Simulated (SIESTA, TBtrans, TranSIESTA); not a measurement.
# Green-function transport: point contact of two Ag(111) tips, apexes (Ag and Ag) 2.93 Å apart as built, 3 x 3 cell (relaxed at zero bias, lead layers held), part 2 of 2

The experiment to be met: in break junctions of the monovalent metals, Ag among them, the last plateau before tunnelling lies close to 1 G0 and is taken as a one-atom contact (Quantum properties of atomic-sized conductors (review, 2002), arXiv cond-mat/0208239). Which level of theory is enough for the transmission of point contact of two Ag(111) tips, apexes (Ag and Ag) 2.93 Å apart as built, 3 x 3 cell (relaxed at zero bias, lead layers held)? The current runs along the third cell vector; the first and last atoms are layers of the leads.

SIESTA 5.4.2, TBtrans 5.4.2 and TranSIESTA 5.4.2; PBE, numerical atomic orbitals (SZP), PseudoDojo norm-conserving files converted to PSML; other levels are named step by step (the session's first sound run).

So far, transmission at the Fermi level: step 5 (transmission at zero bias, case PBE, SZP, periodic) 0.838; step 7 (case basis SZ) 0.782. Also open channels of the lead: step 5 7.69.

### Step 9. T(E) at 0 V, case basis DZP

This step: PBE, numerical atomic orbitals (DZP), PseudoDojo norm-conserving files converted to PSML; Hamiltonian of the periodic cell between leads' self-energies (TBtrans 5.4.2).

TBT.fdf

```
TS.Voltage 0 eV
TBT.HS DEV.TSHS
%block TBT.k
  4 0 0 0.0
  0 4 0 0.0
  0 0 1 0.0
%endblock TBT.k
%block TBT.Contour.line
  from -1.02 eV to 1.02 eV
  delta 0.04 eV
  method mid-rule
%endblock TBT.Contour.line
TBT.T.Bulk true
TBT.DOS.Gf true
TBT.T.Eig 5
TBT.Elecs.Eta 0.0001 eV
%include DEV.fdf
```

Command:

```
$ OMP_NUM_THREADS=1 mpirun -n 8 tbtrans TBT.fdf > dzp.tbt0.out
```

Elapsed: 25 min, on 8 MPI ranks of Arm Neoverse N1, shared host; peak memory 1.3 GiB.

One spin. The transmission by energy, zero at the Fermi level:

energy (eV), transmission and a bar from the least value:
```
   -1.000      0.421 
   -0.920      0.462 ###
   -0.800      0.526 #######
   -0.720      0.569 #########
   -0.600      0.635 ##############
   -0.520      0.684 #################
   -0.440      0.736 ####################
   -0.320      0.796 ########################
   -0.240      0.779 #######################
   -0.160      0.811 #########################
   -0.120      0.877 #############################
   -0.040      0.844 ###########################
    0.000      0.853 ###########################
    0.040      0.862 ############################
    0.160      0.886 #############################
    0.240      0.895 ##############################
    0.320      0.679 ################
    0.440      0.641 ##############
    0.520      0.652 ###############
    0.600      0.668 ################
    0.720      0.699 ##################
    0.800      0.724 ###################
    0.920      0.764 ######################
    1.000      0.791 #######################
```

The conductance is 0.854 G0, 1.3 % over that of the case PBE, SZP, periodic. At the Fermi level one eigenchannel carries it, with T = 0.85 (means over the transverse mesh).

### Step 10. Self-consistent junction, 0 V, case functional LDA

This step: LDA, numerical atomic orbitals (SZP), PseudoDojo norm-conserving files converted to PSML; periodic run of the junction (SIESTA 5.4.2).

Changed here: functional LDA. The functional moves the levels of the channel against the Fermi level. The electrode was run again at this level first.

DEV.fdf

```
SystemLabel DEV
NumberOfAtoms 71
NumberOfSpecies 1
%block ChemicalSpeciesLabel
  1 47 Ag
%endblock ChemicalSpeciesLabel
LatticeConstant 1.0 Ang
%block LatticeVectors
  8.803479 0.000000 0.000000
  4.401740 7.624037 0.000000
  0.000000 0.000000 26.650436
%endblock LatticeVectors
AtomicCoordinatesFormat Ang
%block AtomicCoordinatesAndAtomicSpecies
  0.000000 0.000000 1.198002 1
  1.467247 2.541346 1.198002 1
  2.934493 5.082691 1.198002 1
  2.934493 0.000000 1.198002 1
  4.401740 2.541346 1.198002 1
  5.868986 5.082691 1.198002 1
  5.868986 0.000000 1.198002 1
  7.336233 2.541346 1.198002 1
  8.803479 5.082691 1.198002 1
  1.467247 0.847115 3.594005 1
  2.934493 3.388461 3.594005 1
  4.401740 5.929806 3.594005 1
  4.401740 0.847115 3.594005 1
  5.868986 3.388461 3.594005 1
  7.336233 5.929806 3.594005 1
  7.336233 0.847115 3.594005 1
  8.803479 3.388461 3.594005 1
  10.270726 5.929806 3.594005 1
  2.934493 1.694230 5.990009 1
  4.401740 4.235576 5.990009 1
  5.868986 6.776922 5.990009 1
  5.868986 1.694230 5.990009 1
  7.336233 4.235576 5.990009 1
  8.803479 6.776922 5.990009 1
  8.803479 1.694230 5.990009 1
  10.270726 4.235576 5.990009 1
  11.737973 6.776922 5.990009 1
  4.468907 2.580124 8.204099 1
  7.268865 2.580839 8.204599 1
  5.869507 5.004601 8.204599 1
  5.869052 3.388498 10.486435 1
  5.866764 3.387178 13.755552 1
  4.467588 2.579364 16.045371 1
  7.261812 2.579331 16.045026 1
  5.864672 4.999250 16.045025 1
  2.934493 1.694230 18.264423 1
  4.401740 4.235576 18.264423 1
  5.868986 6.776922 18.264423 1
  5.868986 1.694230 18.264423 1
  7.336233 4.235576 18.264423 1
  8.803479 6.776922 18.264423 1
  8.803479 1.694230 18.264423 1
  10.270726 4.235576 18.264423 1
  11.737973 6.776922 18.264423 1
  0.000000 0.000000 20.660427 1
  1.467247 2.541346 20.660427 1
  2.934493 5.082691 20.660427 1
  2.934493 0.000000 20.660427 1
  4.401740 2.541346 20.660427 1
  5.868986 5.082691 20.660427 1
  5.868986 0.000000 20.660427 1
  7.336233 2.541346 20.660427 1
  8.803479 5.082691 20.660427 1
  1.467247 0.847115 23.056430 1
  2.934493 3.388461 23.056430 1
  4.401740 5.929806 23.056430 1
  4.401740 0.847115 23.056430 1
  5.868986 3.388461 23.056430 1
  7.336233 5.929806 23.056430 1
  7.336233 0.847115 23.056430 1
  8.803479 3.388461 23.056430 1
  10.270726 5.929806 23.056430 1
  2.934493 1.694230 25.452434 1
  4.401740 4.235576 25.452434 1
  5.868986 6.776922 25.452434 1
  5.868986 1.694230 25.452434 1
  7.336233 4.235576 25.452434 1
  8.803479 6.776922 25.452434 1
  8.803479 1.694230 25.452434 1
  10.270726 4.235576 25.452434 1
  11.737973 6.776922 25.452434 1
%endblock AtomicCoordinatesAndAtomicSpecies
XC.Functional LDA
XC.Authors PW92
PAO.BasisSize SZP
PAO.EnergyShift 0.01 Ry
PAO.SplitNorm 0.15
Mesh.Cutoff 300 Ry
ElectronicTemperature 300 K
Spin non-polarized
MaxSCFIterations 200
SCF.MustConverge true
SCF.DM.Tolerance 0.0001
SCF.H.Tolerance 0.001 eV
SCF.Mixer.Method Pulay
SCF.Mixer.Weight 0.05
SCF.Mixer.History 10
WriteMullikenPop 1
%block kgrid.MonkhorstPack
  4 0 0 0.0
  0 4 0 0.0
  0 0 2 0.0
%endblock kgrid.MonkhorstPack
%block TS.Elecs
  Left
  Right
%endblock TS.Elecs
%block TS.Elec.Left
  HS ELEC.TSHS
  chemical-potential Left
  semi-inf-direction -A3
  electrode-position 1
  bulk false
  Eta 0.0001 eV
  Out-of-core true
  tbt.Out-of-core false
%endblock TS.Elec.Left
%block TS.Elec.Right
  HS ELEC.TSHS
  chemical-potential Right
  semi-inf-direction +A3
  electrode-position end -1
  bulk false
  Eta 0.0001 eV
  Out-of-core true
  tbt.Out-of-core false
%endblock TS.Elec.Right
%block TS.ChemPots
  Left
  Right
%endblock TS.ChemPots
%block TS.ChemPot.Left
  mu V/2
  contour.eq
    begin
      C-Left
      T-Left
    end
%endblock TS.ChemPot.Left
%block TS.Contour.C-Left
  part circle
  from -110.0 eV + V/2 to -10 kT + V/2
  points 40
  method g-legendre
%endblock TS.Contour.C-Left
%block TS.Contour.T-Left
  part tail
  from prev to inf
  points 10
  method g-fermi
%endblock TS.Contour.T-Left
%block TS.ChemPot.Right
  mu -V/2
  contour.eq
    begin
      C-Right
      T-Right
    end
%endblock TS.ChemPot.Right
%block TS.Contour.C-Right
  part circle
  from -110.0 eV - V/2 to -10 kT - V/2
  points 40
  method g-legendre
%endblock TS.Contour.C-Right
%block TS.Contour.T-Right
  part tail
  from prev to inf
  points 10
  method g-fermi
%endblock TS.Contour.T-Right
TS.Elecs.Neglect.Principal true
TS.Contours.Eq.Pole 2.5 eV
%block TS.Contours.nEq
  neq
%endblock TS.Contours.nEq
%block TS.Contour.nEq.neq
  part line
  from -|V|/2 - 5 kT to |V|/2 + 5 kT
  delta 0.02 eV
  method mid-rule
%endblock TS.Contour.nEq.neq
SaveElectrostaticPotential true
DM.UseSaveDM true
SolutionMethod diagon
TS.HS.Save true
```

Command:

```
$ OMP_NUM_THREADS=1 mpirun -n 8 siesta DEV.fdf > lda.scf0.out
```

Run time: 11 min. Hardware: 8 MPI ranks; peak memory 1.9 GiB.

The largest force on an atom between the electrode layers is 0.89 eV/Å; atoms there that the relaxation held count too.

### Step 11. Transmission at zero bias, case functional LDA

This step: LDA, numerical atomic orbitals (SZP), PseudoDojo norm-conserving files converted to PSML; Hamiltonian of the periodic cell between leads' self-energies (TBtrans 5.4.2).

TBT.fdf is that of step 9.

Command:

```
$ OMP_NUM_THREADS=1 mpirun -n 8 tbtrans TBT.fdf > lda.tbt0.out
```

Run time: 8.4 min. Hardware: 8 MPI ranks; peak memory 0.8 GiB.

One spin. Transmission against energy, zero at the Fermi level:

```tsv
energy (eV)	transmission
-1.000	0.374
-0.920	0.415
-0.880	0.436
-0.800	0.478
-0.720	0.522
-0.640	0.566
-0.600	0.589
-0.520	0.640
-0.440	0.696
-0.360	0.744
-0.320	0.768
-0.240	0.796
-0.160	0.782
-0.120	0.804
-0.040	0.825
0.000	0.833
0.040	0.843
0.120	0.862
0.160	0.871
0.240	0.888
0.280	0.896
0.320	0.799
0.360	0.671
0.440	0.643
0.520	0.652
0.600	0.670
0.640	0.681
0.720	0.705
0.800	0.733
0.880	0.765
0.920	0.781
1.000	0.815
```

The conductance is 0.836 G0, 0.81 % under that of the case PBE, SZP, periodic. At the Fermi level one eigenchannel carries it, with T = 0.83 (means over the transverse mesh).

### Step 12. Transmission at zero bias, case transverse k mesh 1×1

This step: PBE, numerical atomic orbitals (SZP), PseudoDojo norm-conserving files converted to PSML; Hamiltonian of the periodic cell between leads' self-energies (TBtrans 5.4.2).

Changed here: transverse k mesh 1×1. Tunnelling and scattering vary across the zone, so the transverse mesh is tested.

Edit TBT.fdf of step 11 so:

```diff
@@ -3,4 +3,4 @@
 %block TBT.k
-  4 0 0 0.0
-  0 4 0 0.0
+  1 0 0 0.0
+  0 1 0 0.0
   0 0 1 0.0
```

Command:

```
$ OMP_NUM_THREADS=1 mpirun -n 8 tbtrans TBT.fdf > gamma.tbt0.out
```

Run time: 51 s. Hardware: 8 MPI ranks; peak memory 0.81 GiB.

One spin. The transmission by energy, zero at the Fermi level:

energy (eV), transmission and a bar:
```
   -1.000      0.464 #############
   -0.920      0.530 ###############
   -0.800      0.638 ##################
   -0.720      0.713 #####################
   -0.600      0.826 ########################
   -0.520      0.898 ###########################
   -0.440      0.960 #############################
   -0.360      0.999 ##############################
   -0.320      0.999 ##############################
   -0.240      0.876 ##########################
   -0.160      0.086 
   -0.080      0.980 #############################
   -0.040      0.182 ####
    0.000      0.088 #
    0.040      0.071 
    0.160      0.076 
    0.240      0.090 #
    0.320      0.108 #
    0.440      0.144 ##
    0.520      0.174 ###
    0.600      0.212 #####
    0.720      0.287 #######
    0.800      0.353 #########
    0.920      0.482 #############
    1.000      0.591 #################
```

The conductance is 0.150 G0, 0.18 times that of the case PBE, SZP, periodic. That is a thermal mean; T at the Fermi level itself gives 0.0879 G0.

### Step 13. Self-consistent junction, 0 V

This step: PBE, numerical atomic orbitals (SZP), PseudoDojo norm-conserving files converted to PSML; open system by non-equilibrium Green functions (TranSIESTA 5.4.2).

Changed here: open boundaries. A periodic run needs no contour and no self-energies in its cycle; at zero bias it agrees with the open one where the leads screen well.

Edit DEV.fdf of step 10 so:

```diff
@@ -86,4 +86,4 @@
 %endblock AtomicCoordinatesAndAtomicSpecies
-XC.Functional LDA
-XC.Authors PW92
+XC.Functional GGA
+XC.Authors PBE
 PAO.BasisSize SZP
@@ -96,4 +96,6 @@
 SCF.MustConverge true
-SCF.DM.Tolerance 0.0001
-SCF.H.Tolerance 0.001 eV
+SCF.DM.Tolerance 0.002
+SCF.H.Tolerance 0.03 eV
+TS.SCF.DM.Tolerance 0.0001
+TS.SCF.H.Tolerance 2.205e-04 Ry
 SCF.Mixer.Method Pulay
@@ -188,3 +190,5 @@
 DM.UseSaveDM true
-SolutionMethod diagon
-TS.HS.Save true
+SolutionMethod transiesta
+TS.Voltage 0 eV
+TS.SCF.dQ.Converge false
+TS.Contours.nEq.Eta 0.005 eV
```

Command:

```
$ OMP_NUM_THREADS=1 mpirun -n 8 siesta DEV.fdf > open.scf0.out
```

Elapsed: 72 min, on 8 MPI ranks; peak memory 2.2 GiB.

The run finished with changed settings (negf = true); it serves as a test.

The cycle met its tolerances with 17 electrons missing, so this case is not a sound solution and its transmission is not used. The charge balance is the check that shows it.

### Step 14. The ladder of levels

This step: transmission of one junction over levels of basis, functional and code, with cost (SIESTA post-processed).

The levels are set side by side. They share one geometry, unless a row names other leads, so they differ by the settings that each row names.

Times from shared hosts; unsound rungs are left out. Ladder, by row:

```tsv
level	program	T at E_F, sum over listed spins	conductance (G0)	r.m.s. of T(E) from the first row	core-minutes, all zero-bias steps
PBE, SZP, periodic	TBtrans	0.8383	0.8428	0	162.7
basis SZ	TBtrans	0.7818	0.7817	0.1247	69.57
basis DZP	TBtrans	0.8531	0.8541	0.03282	442.7
functional LDA	TBtrans	0.8329	0.836	0.01013	167.9
transverse k mesh 1×1	TBtrans	0.08795	0.1504	0.4584	106.7
```

1e-10 stands for smaller values and for energies where a level's lead has no channel. The transmission by energy, zero at the Fermi level:

```tsv
energy (eV)	PBE, SZP, periodic	basis SZ	basis DZP	functional LDA	transverse k mesh 1×1
-1.000	0.387	0.658	0.421	0.374	0.464
-0.920	0.428	0.673	0.462	0.415	0.530
-0.840	0.469	0.687	0.504	0.457	0.601
-0.760	0.512	0.700	0.547	0.500	0.675
-0.680	0.556	0.712	0.591	0.544	0.751
-0.600	0.601	0.723	0.635	0.589	0.826
-0.520	0.654	0.732	0.684	0.640	0.898
-0.440	0.707	0.743	0.736	0.696	0.960
-0.360	0.754	0.752	0.781	0.744	0.999
-0.280	0.794	0.760	0.801	0.785	0.970
-0.200	0.800	0.767	0.792	0.773	0.525
-0.120	0.805	0.773	0.877	0.804	0.122
-0.040	0.833	0.779	0.844	0.825	0.182
0.000	0.838	0.782	0.853	0.833	0.0879
0.040	0.847	0.784	0.862	0.843	0.0714
0.120	0.866	0.789	0.878	0.862	0.0715
0.200	0.882	0.794	0.892	0.879	0.0827
0.280	0.897	0.798	0.818	0.896	0.0987
0.360	0.682	0.802	0.648	0.671	0.119
0.440	0.649	0.806	0.641	0.643	0.144
0.520	0.656	0.810	0.652	0.652	0.174
0.600	0.673	0.814	0.668	0.670	0.212
0.680	0.694	0.818	0.688	0.693	0.259
0.760	0.718	0.823	0.711	0.719	0.318
0.840	0.745	0.828	0.737	0.749	0.392
0.920	0.775	0.833	0.764	0.781	0.482
1.000	0.806	0.840	0.791	0.815	0.591
```

### Step 15. Results

```yaml
conductance_pbe_szp_periodic: 0.843 G₀
conductance_basis_sz: 0.782 G₀
conductance_basis_dzp: 0.854 G₀
conductance_functional_lda: 0.836 G₀
conductance_transverse_k_mesh_1x1: 0.150 G₀
largest_force_component_left_on_a_free_atom_in_the_relaxation_shown_at_its_settings: 0.0389 eV/Å
```

**Reading.** With T(E) at one k-point, a test of sampling and no level, the conductance is 0.150 G0. The conductance is 0.854 G0 by basis DZP and spans 0.782 (basis SZ) to 0.854 G0 (basis DZP) over the 4 levels of the ladder counted here; side tests aren't counted. So the choice hardly matters here. Against the experiment, the case PBE, SZP, periodic gives 0.843 G0, which is lower; 0 of the 5 cases fall between 0.9 and 1.05 G0. A histogram averages over many geometries, of which this is one. Among rungs that give a conductance the cost spans 70 to 443 core-minutes on shared hosts, where costs within about 30 % count as alike and the number of cycles enters too; among the ladder's rungs the cheapest within 10 % of the conductance by PBE, SZP, periodic is basis SZ, a match at the Fermi level that need not hold over the whole curve. The lower face lies in the electrode layer itself, so the junction's own Hamiltonian is kept there and the leads enter by their self-energies alone. T(E) is not on one transverse mesh throughout (4×4 and 1×1), so differences between cases hold the meshes' errors too. After the relaxation the apexes stand 3.27 Å apart. Of the session's 19 records, 6 are not shown: repeated electrode runs and relaxations, cycles of the same form as earlier ones, some side tests of settings, or summaries that rest on unsound runs.

[Logs are printed without paths, hosts, clocks, repeated set-up lines and the standing remarks that a program may print on its own settings, such as how far it seeks lower states.]

[Hosts, paths, dates, database ids (printed as entryN), source tags and the programs' standing remarks are cut or masked in the printed files.]
